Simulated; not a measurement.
## Collinear magnetic orders of YVO3

Does YVO3 prefer parallel or opposed moments?

Program: an electronic-structure code. Level of theory: PBEsol with U = 3.2 eV on V d; plane-wave spin-polarised DFT, collinear, default PAW files, self-consistent single point. Results are calculated unless marked as measured.

## (1) The starting structure

It takes space group P2_1/c (No. 14, monoclinic). The conventional cell has a = 7.513 Å, b = 5.274 Å, c = 5.660 Å, α = 90.00°, β = 90.07°, γ = 90.00°. Y has 8 O at 2.25 to 2.65 Å nearest. Nearest to V lie 6 O at 1.98 to 2.07 Å. Nearest to V lie 6 O at 1.98 to 2.06 Å. Nearest to O lie 2 V at 1.98 Å and 2 Y at 2.25 to 2.31 Å. Nearest to O lie 2 V at 1.99 to 2.07 Å and 3 Y at 2.27 to 2.65 Å. Nearest to O lie 2 V at 2.00 to 2.06 Å and 3 Y at 2.27 to 2.64 Å. Farther neighbours and most contacts between anions are not listed.

Structure file:

```
Y V O
1.0
     7.51278    0.00000    0.00000
     0.00000    5.27439    0.00000
    -0.00696    0.00000    5.65984
Y V O
4 4 12
Direct
  0.74924 0.52057 0.07149
  0.25076 0.02057 0.42851
  0.25076 0.47943 0.92851
  0.74924 0.97943 0.57149
  0.00000 0.50000 0.50000
  0.50000 0.00000 0.00000
  0.00000 0.00000 0.00000
  0.50000 0.50000 0.50000
  0.74954 0.11089 0.96094
  0.25046 0.61089 0.53906
  0.25046 0.88911 0.03906
  0.74954 0.38911 0.46094
  0.05572 0.19283 0.68925
  0.94428 0.69283 0.81075
  0.94428 0.80717 0.31075
  0.05572 0.30717 0.18925
  0.55720 0.81668 0.30087
  0.44280 0.31668 0.19913
  0.44280 0.18332 0.69913
  0.55720 0.68332 0.80087
```

## (2) Run 1 (ferro ++++)

A self-consistent run from these starting moments shows which magnetic state they lead to.

All moments start parallel, the simplest order.

The input, input.yaml:

```yaml
crystal:
  lattice:
    - [7.5127762926, 0.0, 0.0]
    - [0.0, 5.2743926041, 0.0]
    - [-0.0069563483, 0.0, 5.659844406]
  atoms:
    - { symbol: "Y", position: [0.74924189, 0.52057407, 0.071494] }
    - { symbol: "Y", position: [0.25075811, 0.02057407, 0.428506] }
    - { symbol: "Y", position: [0.25075811, 0.47942593, 0.928506] }
    - { symbol: "Y", position: [0.74924189, 0.97942593, 0.571494] }
    - { symbol: V, position: [0.0, 0.5, 0.5], spin: 2.0 }
    - { symbol: V, position: [0.5, 0.0, 0.0], spin: 2.0 }
    - { symbol: V, position: [0.0, 0.0, 0.0], spin: 2.0 }
    - { symbol: V, position: [0.5, 0.5, 0.5], spin: 2.0 }
    - { symbol: O, position: [0.74954238, 0.11089169, 0.96094195] }
    - { symbol: O, position: [0.25045762, 0.61089169, 0.53905805] }
    - { symbol: O, position: [0.25045762, 0.88910831, 0.03905805] }
    - { symbol: O, position: [0.74954238, 0.38910831, 0.46094195] }
    - { symbol: O, position: [0.05572049, 0.19283479, 0.68924946] }
    - { symbol: O, position: [0.94427951, 0.69283479, 0.81075054] }
    - { symbol: O, position: [0.94427951, 0.80716521, 0.31075054] }
    - { symbol: O, position: [0.05572049, 0.30716521, 0.18924946] }
    - { symbol: O, position: [0.55719794, 0.81667686, 0.30087186] }
    - { symbol: O, position: [0.44280206, 0.31667686, 0.19912814] }
    - { symbol: O, position: [0.44280206, 0.18332314, 0.69912814] }
    - { symbol: O, position: [0.55719794, 0.68332314, 0.80087186] }
magnetization:
  spin_polarized: true
kpoints:
  mp_grid: { grid: [4, 4, 4] }
hamiltonian:
  xc: pbesol
  hubbard: { sites: [{ species: V, l: d, u_eff: 3.2 }] }
scf:
  occupations: { method: fermi_dirac, width: 0.02 }
checkpoint:
  write: ground.run
  compress: false
  write_wavefunctions: false
  write_every: 100000
```

Run with:

```bash
dft run input.yaml --threads 32 --pin off --max-ram 143360MiB --backend cuda --events-out ev --progress --plain --runs-dir out
```

Then come: start 2: antiferro +−−+; order 3, typed as antiferro q=(0,1/2,0) +−+−−+−+; run 4 (antiferro +−+−); start 5: antiferro q=(0,1/2,1/2) +−+−+−−+; start 6: ferro ++++; the states side by side; do the couplings give these energies?. Settings of the main run: cutoff 420 eV, 4×4×4 k-mesh, Fermi-Dirac occupations, smearing width 0.02 eV, start orbitals atoms.

In doubt: warnings of the run leave room for a lower electronic state (in some of the runs), so energies may not be the lowest and differences between runs may mislead.

Before running: what should come out for the largest site moment in that state?

Opposed moments of equal size cancel, so the cell has no net moment. Symmetry leaves 6 kinds of site among the 20 atoms, and equivalent atoms carry values of equal size. Of the runs that finished, the antiferromagnetic state from the start «antiferro +−−+» lies lowest, with moments up to 1.48 μB, 6.7 meV a magnetic atom below the next, a ferromagnetic state.

| Quantity | Value |
| --- | --- |
| lowest state found | antiferromagnetic (started as antiferro +−−+) |
| largest site moment in that state | 1.48 μB |
| net moment a cell in that state | 0 μB |
| next state | ferromagnetic, 6.69 meV a magnetic atom higher |

The moments on V change by no more than 3 % between the orders, so they keep their size. The couplings rank the orders as the self-consistent runs do; the largest miss is 2.09 meV, on an order at 15.1 meV.

Measured cost of this study's runs, whether or not they are used above (PBEsol+U, spin-polarised, YVO3, cutoff 420 eV), all on 1 × NVIDIA GB200 with 32 threads of Arm Neoverse V2, shared host:

| run | atoms | k-mesh | runs | wall time |
| --- | --- | --- | --- | --- |
| SCF | 20 | 4×4×4 | 4 | 2.8 to 10 s each |
| SCF | 40 | 4×2×4 | 2 | 6.8 s each |
| SCF, exchange couplings and bands, from a saved state | 20 | 4×4×4 | 1 | 42 s |

Each time is that of one step. Some steps read the files of earlier runs, which need not all be listed here.

[Logs and program files are shortened in this print: banners, set-up blocks, solver, clock and traceback lines can be left out without a mark of their own.]

[Logs are printed without paths, hosts, clocks, repeated set-up lines and the standing remarks that a program may print on its own settings, such as how far it seeks lower states.]

[Hosts, paths, dates, database ids (printed as entryN), source tags and the programs' standing remarks are cut or masked in the printed files.]

[Where a cell is said to come from a database of computed structures, the database is the Materials Project.]
